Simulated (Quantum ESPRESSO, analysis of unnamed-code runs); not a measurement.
# Vibrations at H_Cl in AlClO (Pmmn) from displaced atoms (Quantum ESPRESSO)

Aim: the highest vibrational modes at H_Cl in AlClO (Pmmn), charge 0, from forces under small displacements. Model: a cell of 48 host atoms with 1 Cl taken out and 1 H put in.

Program: Quantum ESPRESSO 7.5. Level of theory: Quantum ESPRESSO plane-wave DFT, PBEsol, GBRV 1.5 PBEsol potentials; relaxation and finite-displacement force constants of a defect supercell. Results are calculated unless marked as measured.

### 1. Starting point

The cell holds 48 atoms: 16 Al, 15 Cl, 16 O and 1 H. Cell: a = 9.618 Å, b = 9.618 Å, c = 8.298 Å, α = 90.0°, β = 90.0°, γ = 81.5°. It derives from AlClO. Nearest the centre at fractional (0.500, 0.500, 0.699): H41 at 0.04 Å, Al14 at 2.29 Å, Al25 at 2.30 Å, O47 at 2.88 Å, Cl18 at 3.13 Å, Cl30 at 3.13 Å, O46 at 3.20 Å, O22 at 3.20 Å.

The host's cell was relaxed beforehand at this level; the supercell's shortest repeat is 8.3 Å, and it is sampled at the zone centre.

### 2. Relaxation

Harmonic modes want a structure without forces; the start is slightly displaced and has no symmetry.

The input, pw.in:

```
&CONTROL
  calculation = 'relax'
  prefix = 'pwscf'
  outdir = './tmp'
  pseudo_dir = './pseudo'
  tprnfor = .true.
  disk_io = 'low'
  nstep = 90
  forc_conv_thr = 0.00047
  etot_conv_thr = 0.0001
/
&SYSTEM
  ibrav = 0
  nat = 48
  ntyp = 4
  ecutwfc = 45
  ecutrho = 360
  nbnd = 133
  occupations = 'smearing'
  smearing = 'fd'
  degauss = 0.00073499
  nosym = .true.
/
&ELECTRONS
  conv_thr = 5d-08
  electron_maxstep = 100
  mixing_beta = 0.5
/
&IONS
  ion_dynamics = 'bfgs'
/
ATOMIC_SPECIES
Al    26.9815 al_pbesol_v1.uspp.F.UPF
Cl    35.4500 cl_pbesol_v1.4.uspp.F.UPF
O     15.9990 o_pbesol_v1.2.uspp.F.UPF
H      1.0080 h_pbesol_v1.4.uspp.F.UPF
CELL_PARAMETERS angstrom
   6.2809274973    7.2839431088    0.0000000000
  -6.2809274973    7.2839431088    0.0000000000
   0.0000000000    0.0000000000    8.2984805712
ATOMIC_POSITIONS crystal
Al     0.1254176732    0.3741903834    0.9026006081
Al     0.3754581979    0.1266099071    0.9023466154
Al     0.1246837317    0.1276031959    0.1034840484
Al     0.3757499759    0.3747480393    0.0967018439
Cl     0.0002216416   -0.0008445225    0.7002309308
Cl     0.2472821097    0.2498480793    0.6972133973
Cl    -0.0006954582    0.2527368135    0.3006344385
Cl     0.2531898068   -0.0010374563    0.3005730972
O     -0.0002916228    0.2496862230    0.9524782484
O      0.2486067223    0.0005939514    0.9526289247
O      0.0018701166    0.0013337658    0.0465753828
O      0.2485597723    0.2519846261    0.0491076789
Al     0.1248113237    0.8731077554    0.9024671163
Al     0.3738979419    0.6260293548    0.8974827910
Al     0.1234885431    0.6277109890    0.1011186601
Al     0.3765350251    0.8744500158    0.1003206520
Cl    -0.0010963545    0.4999679159    0.6962515783
Cl     0.2511242857    0.7486820690    0.6990839908
Cl     0.0000697444    0.7467796215    0.3001710070
Cl     0.2522651130    0.5007361487    0.2982751393
O      0.0020901360    0.7504648176    0.9541270286
O      0.2497252645    0.5009948794    0.9530623081
O     -0.0012386998    0.5007116745    0.0472049514
O      0.2527280672    0.7493152638    0.0445650362
Al     0.6250290794    0.3756460480    0.9010402712
Al     0.8720167162    0.1248055215    0.9004880335
Al     0.6229418545    0.1274271204    0.0995523473
Al     0.8739686262    0.3722282169    0.0967415571
Cl     0.5007975924   -0.0016651348    0.6977746474
Cl     0.7497100925    0.2513086474    0.6981816824
Cl     0.5018608811    0.2518204277    0.3035496444
Cl     0.7519544645    0.0021769399    0.3021046014
O      0.5004930266    0.2487406527    0.9525437829
O      0.7489450819   -0.0005082045    0.9532636554
O      0.4986766087   -0.0020738219    0.0489798974
O      0.7495768778    0.2481974237    0.0485958843
Al     0.6242387130    0.8726681604    0.8981919197
Al     0.8769712208    0.6240435600    0.8992207460
Al     0.6245557925    0.6237984508    0.0996526296
Al     0.8741047134    0.8768947776    0.0992936922
H      0.4977815343    0.4994022142    0.7030287555
Cl     0.7522109686    0.7468607009    0.7000990352
Cl     0.4976010559    0.7514986299    0.3001322119
Cl     0.7496129028    0.5007926695    0.2984039940
O      0.4978819967    0.7497540743    0.9565824592
O      0.7502108399    0.4995026240    0.9525452029
O      0.4997514711    0.4994211443    0.0459500049
O      0.7517441700    0.7497830919    0.0470464812
K_POINTS gamma
```

Started as:

```bash
OMP_NUM_THREADS=1 mpirun -n 4 pw.x -in pw.in > pw.out
```

Output:

```text
[shortened: banners, details of potentials and solvers, and blank lines are left out]
     gamma-point specific algorithms are used
     bravais-lattice index     =            0
     lattice parameter (alat)  =      18.1754  a.u.
     unit-cell volume          =    5124.0753 (a.u.)^3
     number of atoms/cell      =           48
     number of atomic types    =            4
     number of electrons       =       250.00
     number of Kohn-Sham states=          133
     kinetic-energy cutoff     =      45.0000  Ry
     charge density cutoff     =     360.0000  Ry
     scf convergence threshold =      5.0E-08
     mixing beta               =       0.5000
     number of iterations used =            8  plain     mixing
     energy convergence thresh.=      1.0E-04
     force convergence thresh. =      4.7E-04
     Exchange-correlation= SLA  PW   PSX  PSC
                           (   1   4  10   8   0   0   0)
     nstep                     =           90
     crystal axes: (cart. coord. in units of alat)
               a(1) = (   0.653039   0.757324   0.000000 )
               a(2) = (  -0.653039   0.757324   0.000000 )
               a(3) = (   0.000000   0.000000   0.862808 )
     PseudoPot. # 1 for Al read from file:
     al_pbesol_v1.uspp.F.UPF
     Pseudo is Ultrasoft + core correction, Zval =  3.0
[...]
PseudoPot. # 2 for Cl read from file:
     cl_pbesol_v1.4.uspp.F.UPF
     Pseudo is Ultrasoft + core correction, Zval =  7.0
[...]
PseudoPot. # 3 for O  read from file:
     o_pbesol_v1.2.uspp.F.UPF
     Pseudo is Ultrasoft + core correction, Zval =  6.0
[...]
PseudoPot. # 4 for H  read from file:
     h_pbesol_v1.4.uspp.F.UPF
     Pseudo is Ultrasoft, Zval =  1.0
     atomic species   valence    mass     pseudopotential
     Al                3.00    26.98150     Al( 1.00)
     Cl                7.00    35.45000     Cl( 1.00)
     O                 6.00    15.99900     O ( 1.00)
     H                 1.00     1.00800     H ( 1.00)
     No symmetry found
     site n.     atom                  positions (alat units)
         1        Al     tau(   1) = (  -0.1624583   0.3783653   0.7787706  )
         2        Al     tau(   2) = (   0.1625076   0.3802284   0.7785514  )
         3        Al     tau(   3) = (  -0.0019065   0.1910630   0.0892868  )
         4        Al     tau(   4) = (   0.0006543   0.5683704   0.0834351  )
[...]
number of k points=     1  Fermi-Dirac smearing, width (Ry)=  0.0007
                       cart. coord. in units 2pi/alat
        k(    1) = (   0.0000000   0.0000000   0.0000000), wk =   2.0000000
     Dense  grid:   295524 G-vectors     FFT dimensions: ( 120, 120,  96)
     Smooth grid:   104520 G-vectors     FFT dimensions: (  80,  80,  72)
     starting charge     249.9622, renormalised to     250.0000
     Self-consistent Calculation
     iteration #  1     ecut=    45.00 Ry     beta= 0.50
     total energy              =   -1125.13608824 Ry
     estimated scf accuracy    <       6.76394321 Ry
     iteration #  2     ecut=    45.00 Ry     beta= 0.50
     total energy              =   -1127.18004822 Ry
     estimated scf accuracy    <       1.20170081 Ry
     iteration #  3     ecut=    45.00 Ry     beta= 0.50
     total energy              =   -1127.31665531 Ry
     estimated scf accuracy    <       0.08110028 Ry
[...]
estimated scf accuracy    <       0.00003572 Ry
     iteration #  8     ecut=    45.00 Ry     beta= 0.50
     total energy              =   -1127.33211159 Ry
     estimated scf accuracy    <       0.00001300 Ry
     iteration #  9     ecut=    45.00 Ry     beta= 0.50
     total energy              =   -1127.33211122 Ry
     estimated scf accuracy    <       0.00000261 Ry
     iteration # 10     ecut=    45.00 Ry     beta= 0.50
     End of self-consistent calculation
          k = 0.0000 0.0000 0.0000 ( 13075 PWs)   bands (ev):
   -16.2004 -15.5471 -15.4571 -15.4192 -15.3504 -14.9403 -14.8815 -14.6656
   -14.6523 -14.4774 -14.4646 -14.0957 -13.9751 -13.9656 -13.8863 -13.4194
   -11.0806 -10.9750 -10.9044 -10.8686 -10.7357 -10.6863 -10.6699 -10.6343
   -10.6128 -10.5871 -10.5538 -10.3921 -10.3030 -10.1780 -10.1390  -4.1762
[...]
the Fermi energy is     6.9889 ev
!    total energy              =   -1127.33211195 Ry
     estimated scf accuracy    <       0.00000003 Ry
     smearing contrib. (-TS)   =       0.00000000 Ry
     internal energy E=F+TS    =   -1127.33211195 Ry
     The total energy is F=E-TS. E is the sum of the following terms:
     one-electron contribution =    -702.17189704 Ry
     hartree contribution      =     476.49157399 Ry
     xc contribution           =    -328.23886162 Ry
     ewald contribution        =    -573.41292728 Ry
     convergence has been achieved in  10 iterations
     Forces acting on atoms (cartesian axes, Ry/au):
     atom    1 type  1   force =    -0.01165241    0.00482328   -0.00741000
     atom    2 type  1   force =     0.00446624   -0.03193465   -0.00893819
     atom    3 type  1   force =     0.01402427   -0.01333944   -0.01723643
     atom    4 type  1   force =    -0.01318404    0.00420675    0.01172261
[...]
Total force =     0.144903     Total SCF correction =     0.000353
     BFGS Geometry Optimization
     Energy error            =      2.1E-02 Ry
     Gradient error          =      7.1E-02 Ry/Bohr
     number of scf cycles    =   1
     number of bfgs steps    =   0
     energy             new  =   -1127.3321119515 Ry
     new trust radius        =       0.0712091788 bohr
     new conv_thr            =       0.0000000500 Ry
ATOMIC_POSITIONS (crystal)
Al               0.1251020124        0.3748564548        0.9021280875
Al               0.3744863180        0.1252617405        0.9017766453
Al               0.1247899603        0.1265278592        0.1023849167
Al               0.3753473985        0.3754562365        0.0974493710
[...]
Self-consistent Calculation
[...]
k = 0.0000 0.0000 0.0000 ( 13075 PWs)   bands (ev):
[...]
the Fermi energy is     3.6170 ev
!    total energy              =   -1127.40537965 Ry
[...]
convergence has been achieved in   6 iterations
     Forces acting on atoms (cartesian axes, Ry/au):
[...]
Total force =     0.002337     Total SCF correction =     0.000015
[...]
number of scf cycles    =  24
     number of bfgs steps    =  23
     energy             old  =   -1127.4053659578 Ry
     energy             new  =   -1127.4053796528 Ry
     CASE: energy            _new < energy            _old
     new trust radius        =       0.0024093057 bohr
[...]
ATOMIC_POSITIONS (crystal)
[...]
Self-consistent Calculation
     iteration #  1     ecut=    45.00 Ry     beta= 0.50
     total energy              =   -1127.40538786 Ry
     estimated scf accuracy    <       0.00000243 Ry
     iteration #  2     ecut=    45.00 Ry     beta= 0.50
     total energy              =   -1127.40538810 Ry
     estimated scf accuracy    <       0.00000027 Ry
     iteration #  3     ecut=    45.00 Ry     beta= 0.50
     total energy              =   -1127.40538814 Ry
     estimated scf accuracy    <       0.00000004 Ry
     iteration #  4     ecut=    45.00 Ry     beta= 0.50
     total energy              =   -1127.40538814 Ry
     estimated scf accuracy    <          4.5E-09 Ry
     iteration #  5     ecut=    45.00 Ry     beta= 0.50
     End of self-consistent calculation
          k = 0.0000 0.0000 0.0000 ( 13075 PWs)   bands (ev):
   -16.1394 -15.4234 -15.4119 -15.3717 -15.3563 -14.8644 -14.8247 -14.6596
   -14.6334 -14.4656 -14.4156 -13.9907 -13.9811 -13.9587 -13.9331 -13.4294
   -11.0206 -10.9331 -10.8496 -10.7448 -10.6459 -10.6256 -10.6068 -10.5689
   -10.5640 -10.5575 -10.5350 -10.3940 -10.2610 -10.1804 -10.0970  -4.1192
[...]
the Fermi energy is     3.6165 ev
!    total energy              =   -1127.40538814 Ry
     estimated scf accuracy    <          4.6E-10 Ry
     smearing contrib. (-TS)   =       0.00000000 Ry
     internal energy E=F+TS    =   -1127.40538814 Ry
     The total energy is F=E-TS. E is the sum of the following terms:
     one-electron contribution =    -696.91967638 Ry
     hartree contribution      =     474.07359149 Ry
     xc contribution           =    -328.25932421 Ry
     ewald contribution        =    -576.29997904 Ry
     convergence has been achieved in   5 iterations
     Forces acting on atoms (cartesian axes, Ry/au):
     atom    1 type  1   force =    -0.00001649   -0.00001645    0.00038077
     atom    2 type  1   force =     0.00002779   -0.00030371    0.00034608
     atom    3 type  1   force =     0.00003957   -0.00020682    0.00017192
     atom    4 type  1   force =    -0.00014014    0.00007904   -0.00022912
[...]
Total force =     0.001889     Total SCF correction =     0.000037
     Energy error            =      8.5E-06 Ry
     Gradient error          =      4.1E-04 Ry/Bohr
     bfgs converged in  25 scf cycles and  24 bfgs steps
     (criteria: energy <  1.0E-04 Ry, force <  4.7E-04 Ry/Bohr)
     End of BFGS Geometry Optimization
     Final energy             =   -1127.4053881440 Ry
Begin final coordinates
ATOMIC_POSITIONS (crystal)
Al               0.1252020076        0.3747100995        0.8986926420
Al               0.3746768822        0.1252637503        0.8987048309
Al               0.1235593317        0.1235879032        0.0951217697
Al               0.3731096484        0.3731665333        0.1041377673
[...]
End final coordinates
   JOB DONE.
```

Elapsed: 6.4 min, on 4 MPI ranks of Arm Neoverse V2, shared host; peak memory 1.4 GiB; 25 min of CPU time.

Step by step (22 of 25):

| step | energy less that of the first step (eV) |
| --- | --- |
| 0 | 0.0000 |
| 1 | -0.2322 |
| 2 | -0.3791 |
| 3 | -0.5377 |
| 5 | -0.8103 |
| 6 | -0.8452 |
| 7 | -0.8857 |
| 8 | -0.9183 |
| 9 | -0.9371 |
| 10 | -0.9486 |
| 11 | -0.9625 |
| 13 | -0.9756 |
| 14 | -0.9817 |
| 15 | -0.9873 |
| 16 | -0.9912 |
| 17 | -0.9933 |
| 18 | -0.9945 |
| 19 | -0.9954 |
| 21 | -0.9964 |
| 22 | -0.9967 |
| 23 | -0.9969 |
| 24 | -0.9970 |

The atoms that moved most (Å):

| atom | dx | dy | dz | length |
| --- | --- | --- | --- | --- |
| H41 | 0.010 | 0.021 | 0.590 | 0.591 |
| O47 | -0.002 | 0.006 | 0.142 | 0.142 |
| Cl30 | -0.140 | -0.008 | -0.014 | 0.141 |
| Cl18 | 0.135 | 0.001 | -0.022 | 0.137 |
| Al14 | 0.126 | 0.000 | 0.044 | 0.133 |
| Al25 | -0.108 | -0.006 | 0.015 | 0.109 |
| Cl20 | -0.026 | -0.072 | 0.039 | 0.086 |
| Al3 | 0.018 | -0.037 | -0.069 | 0.081 |

From the first step to the last the energy fell by 0.997 eV, and the largest move was 0.59 Å (H41).

### 3. Displaced atoms

Forces at +u and −u give one row of force constants by a central difference; the threshold is tighter, since small differences of forces are read.

3 atoms, the light atom and those nearest to it (Al14, Al25 and H41) are moved by ±0.015 Å along x, y and z, one at a time: 18 runs. The first:

The input, pw.in:

```
&CONTROL
  calculation = 'scf'
  prefix = 'pwscf'
  outdir = './tmp'
  pseudo_dir = './pseudo'
  tprnfor = .true.
  disk_io = 'low'
/
&SYSTEM
  ibrav = 0
  nat = 48
  ntyp = 4
  ecutwfc = 45
  ecutrho = 360
  nbnd = 133
  occupations = 'smearing'
  smearing = 'fd'
  degauss = 0.00073499
  nosym = .true.
/
&ELECTRONS
  conv_thr = 1d-09
  electron_maxstep = 100
  mixing_beta = 0.5
  startingpot = 'file'
  startingwfc = 'file'
/
ATOMIC_SPECIES
Al    26.9815 al_pbesol_v1.uspp.F.UPF
Cl    35.4500 cl_pbesol_v1.4.uspp.F.UPF
O     15.9990 o_pbesol_v1.2.uspp.F.UPF
H      1.0080 h_pbesol_v1.4.uspp.F.UPF
CELL_PARAMETERS angstrom
   6.2809274973    7.2839431088    0.0000000000
  -6.2809274973    7.2839431088    0.0000000000
   0.0000000000    0.0000000000    8.2984805712
ATOMIC_POSITIONS crystal
Al     0.1252020076    0.3747100995    0.8986926420
Al     0.3746768822    0.1252637503    0.8987048309
[... 11 atom lines left out ...]
Al     0.3851019381    0.6148376877    0.9028304795
[... 3 atom lines left out ...]
Cl     0.2618880043    0.7380057584    0.6963917532
[... 6 atom lines left out ...]
Al     0.6160284710    0.3838513358    0.9027947625
[... 4 atom lines left out ...]
Cl     0.7380571079    0.2619154971    0.6964916887
[... 10 atom lines left out ...]
H      0.4999963622    0.5000723722    0.7741483843
[... 5 atom lines left out ...]
O      0.4999577162    0.4999816128    0.0630170642
O      0.7516922319    0.7516839410    0.0451325142
K_POINTS gamma
```

Output:

```text
[shortened: banners, details of potentials and solvers, and blank lines are left out]
[banner, memory and clock lines left out]
     gamma-point specific algorithms are used
     bravais-lattice index     =            0
     lattice parameter (alat)  =      18.1754  a.u.
     unit-cell volume          =    5124.0753 (a.u.)^3
     number of atoms/cell      =           48
     number of atomic types    =            4
     number of electrons       =       250.00
     number of Kohn-Sham states=          133
     kinetic-energy cutoff     =      45.0000  Ry
     charge density cutoff     =     360.0000  Ry
     scf convergence threshold =      1.0E-09
     mixing beta               =       0.5000
     number of iterations used =            8  plain     mixing
     Exchange-correlation= SLA  PW   PSX  PSC
                           (   1   4  10   8   0   0   0)
     crystal axes: (cart. coord. in units of alat)
               a(1) = (   0.653039   0.757324   0.000000 )
[...]
The initial density is read from file :
     ./tmp/pwscf.save/charge-density
     Self-consistent Calculation
     iteration #  1     ecut=    45.00 Ry     beta= 0.50
     total energy              =   -1127.40512987 Ry
     estimated scf accuracy    <       0.00049386 Ry
     iteration #  2     ecut=    45.00 Ry     beta= 0.50
[...]
total energy              =   -1127.40526314 Ry
     estimated scf accuracy    <          8.8E-09 Ry
     iteration #  7     ecut=    45.00 Ry     beta= 0.50
[...]
k = 0.0000 0.0000 0.0000 ( 13075 PWs)   bands (ev):
   -16.1399 -15.4242 -15.4120 -15.3826 -15.3457 -14.8644 -14.8271 -14.6598
[...]
the Fermi energy is     3.6186 ev
!    total energy              =   -1127.40526314 Ry
     estimated scf accuracy    <          7.5E-10 Ry
[...]
convergence has been achieved in   7 iterations
     Forces acting on atoms (cartesian axes, Ry/au):
     atom    1 type  1   force =    -0.00002162    0.00002693    0.00037535
[...]
Total force =     0.010495     Total SCF correction =     0.000040
```

Elapsed: 17 s, on 4 MPI ranks; peak memory 1.2 GiB; 69 s of CPU time.

Force on H41 when it is itself moved (eV/Å):

| move | Fx | Fy | Fz |
| --- | --- | --- | --- |
| −x | 0.0858 | -0.0024 | 0.0021 |
| +x | -0.0796 | -0.0024 | 0.0024 |
| −y | 0.0031 | 0.0285 | 0.0042 |
| +y | 0.0031 | -0.0333 | 0.0042 |
| −z | 0.0030 | -0.0024 | 0.0935 |
| +z | 0.0032 | -0.0024 | -0.0871 |

The 18 runs took 5.2 min together.

### 4. The modes

The force constants among the moved atoms are symmetrised, corrected on the diagonal by the sum over all atoms, weighted by the masses and diagonalised.

Frequencies (cm⁻¹): 277, 346, 363, 436, 452, 460, 754, 1224, 1281.

The highest, neighbours within 1.3 cm⁻¹ together:

| mode (cm⁻¹) | modes | mostly on | share |
| --- | --- | --- | --- |
| 1281 | 1 | H41 | 0.99 |
| 1224 | 1 | H41 | 0.99 |
| 754 | 1 | H41 | 0.96 |
| 460 | 1 | 2 Al atoms | 1.00 |
| 452 | 1 | 2 Al atoms | 0.96 |
| 436 | 1 | 2 Al atoms | 1.00 |
| 363 | 1 | 2 Al atoms | 0.99 |
| 346 | 1 | 2 Al atoms | 1.00 |

With one mass changed (modes that lie mostly on that atom and can be followed):

| atom | new mass (u) | mode (cm⁻¹) | with the new mass (cm⁻¹) | old over new |
| --- | --- | --- | --- | --- |
| H41 | 2.014 | 1281 | 912 | 1.404 |
| H41 | 2.014 | 1224 | 870 | 1.407 |
| H41 | 2.014 | 754 | 553 | 1.364 |

### 5. Results

```json
{"atoms displaced": "3", "highest modes": "1281, 1224, 754, 460 cm⁻¹", "highest mode lies on": "H41, share 0.99"}
```

The highest mode lies at 1281 cm⁻¹, with a share of 0.99 on H41. In the relaxed cell the nearest neighbours of H41 are Al14 at 1.81 Å, Al25 at 1.81 Å and O47 at 2.40 Å. Whether the electrons beyond those of H⁺ bind to the hydrogen or fill the cell's lowest conduction state wasn't tested here. A mass of 2.01 u on H41 moves the 1281 cm⁻¹ mode to 912 cm⁻¹, a ratio of 1.404 against 1.414 for the atom alone on a fixed wall. The host's spectrum isn't part of this session; modes inside it are discrete here only because the other atoms are held. The runs told in this session's steps took 12 min of wall time together, on 4 MPI ranks. Limits: harmonic modes at zero temperature, one cell at the zone centre, and PBEsol's own bond lengths, which move frequencies by a few per cent; hydrogen in a bridge or a short hydrogen bond is strongly anharmonic, and modes on the outer displaced atoms depend on the cut.

[Logs are printed without paths, hosts, clocks, repeated set-up lines and the standing remarks that a program may print on its own settings, such as how far it seeks lower states.]

[Hosts, paths, dates, database ids (printed as entryN), source tags and the programs' standing remarks are cut or masked in the printed files.]
